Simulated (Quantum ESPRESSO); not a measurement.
# CaO (Lime): electronic free energy of the static lattice less the lowest against volume, fitted and tested on a withheld row

System: CaO (Lime), 1 Ca and 1 O in the cell, space group Fm-3m. From the study “CaO (Lime): modes at Γ and the response to a field”.

Method: DFT LDA, scalar-relativistic, plane waves, PseudoDojo norm-conserving pseudopotentials (Quantum ESPRESSO 7.5). Settings shared by all rows: cutoff 92 Ry, 8×8×8 k-mesh, fixed occupations, SCF threshold 1.00e-12 Ry.

Each row is one run; the cell is scaled evenly and the fractional positions agree within 0.0002.

Computed values, one withheld (times on 4 MPI ranks of Arm Neoverse V1, shared host):

| volume (Å³/atom) | electronic free energy of the static lattice less the lowest (meV/atom) | time |
| --- | --- | --- |
| 12.231 | 21.10 | 6.1 s |
| 12.622 | ? | 6.3 s |
| 13.012 | 0.00 | 7.1 s |
| 13.402 | 4.47 | 6.7 s |
| 13.793 | 16.98 | 6.8 s |

Q: What electronic free energy of the static lattice less the lowest should the row at volume = 12.622 Å³/atom hold? Fit a suitable law to the other rows.

**Law.** Energy against volume follows the Birch–Murnaghan form, which is a polynomial in the Eulerian strain: second order (which fixes B′ at 4), a parabola in t = (V/13.012)^(−2/3) − 1. In symbols, E = c0 + c1 t + c2 t², with electronic free energy of the static lattice less the lowest in meV/atom.

**Fit.** Least squares on 4 rows gives c0 = 0.027932, c1 = 3.808 and c2 = 11779.9.

```csv
volume (Å³/atom),t,computed,fit,computed − fit
12.231,0.042129,21.10,21.096,0.004
13.012,0,0.00,0.028,-0.028
13.402,-0.019495,4.47,4.431,0.039
13.793,-0.038114,16.98,16.995,-0.015
```

The slope vanishes at t = -1.62e-4, so the minimum lies at V = 13.012 × (1 + t)^(−3/2) = 13.02 Å³/atom. There B = V d²E/dV² = (4/9)(1 + t)² (d²E/dt²) / V = 129 GPa.

**Prediction.** At volume = 12.622 Å³/atom, t = 0.020494, so the law predicts 5.054 meV/atom. The computed value is 4.99 meV/atom, 0.064 below the prediction. The row lies between fitted rows, so this is an interpolation.

[Host names and launcher messages were left out of these logs when they were recorded.]

[Logs are printed without paths, hosts, clocks, repeated set-up lines and the standing remarks that a program may print on its own settings, such as how far it seeks lower states.]

[Hosts, paths, dates, database ids (printed as entryN), source tags and the programs' standing remarks are cut or masked in the printed files.]
